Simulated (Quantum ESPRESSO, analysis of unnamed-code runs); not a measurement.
Entries from a set of simulations; values are calculated unless marked as measured.

## Migration in Be3N2 (P6_3/mmc): V_Be hop (2.8 Å), charge −2 (Quantum ESPRESSO)

The cell holds 119 atoms: 71 Be and 48 N. Its edges and angles: a = 9.834 Å, b = 9.834 Å, c = 9.713 Å, α = 90.0°, β = 90.0°, γ = 120.0°. It derives from Be3N2 (space group P6_3/mmc). Nearest the centre at fractional (0.583, 0.417, 0.750): N118 at 0.87 Å, Be77 at 1.42 Å, Be95 at 1.74 Å, Be98 at 1.74 Å, N30 at 2.17 Å, N88 at 2.24 Å, Be107 at 2.45 Å, Be18 at 2.47 Å. The cell carries charge −2.

* method: Quantum ESPRESSO plane-wave DFT, PBEsol, GBRV 1.5 PBEsol potentials; relaxation of all atoms of a defect supercell at fixed charge in a uniform background (and 1 further level or step)
* program: Quantum ESPRESSO 7.5
* settings of one run: cutoff 544.228 eV, 267 bands, potential files Be: be_pbesol_v1.4.uspp.F.UPF, N: n_pbesol_v1.2.uspp.F.UPF, valence Be: 4.0, N: 5.0 e, potential kinds Be: us, N: us, k points zone centre
* cost: 3 runs, 78 min in all on 4 MPI ranks of Arm Neoverse V1, shared host (the runs of this entry)
* notes: The cell carries charge −2 in a uniform background. With an assumed prefactor of 1e13 per second it gives one hop a second along this one path at about 720 K; whether such hops link up through the crystal wasn’t checked.
* barrier forward: 1.85 eV (in doubt, see below)
* barrier backward: 1.85 eV
* end less start: 0.00 eV
* hop length: 2.84 Å
* band iterations, as the log counts them: 18

The top of the band lies 1.85 eV above the start and 1.85 eV above the end, which are alike in energy and neighbours. The path has 2 maxima, and only the highest was climbed; it lies 0.36 eV above the dip at image 2.

[Hosts, paths, dates, database ids (printed as entryN), source tags and the programs' standing remarks are cut or masked in the printed files.]
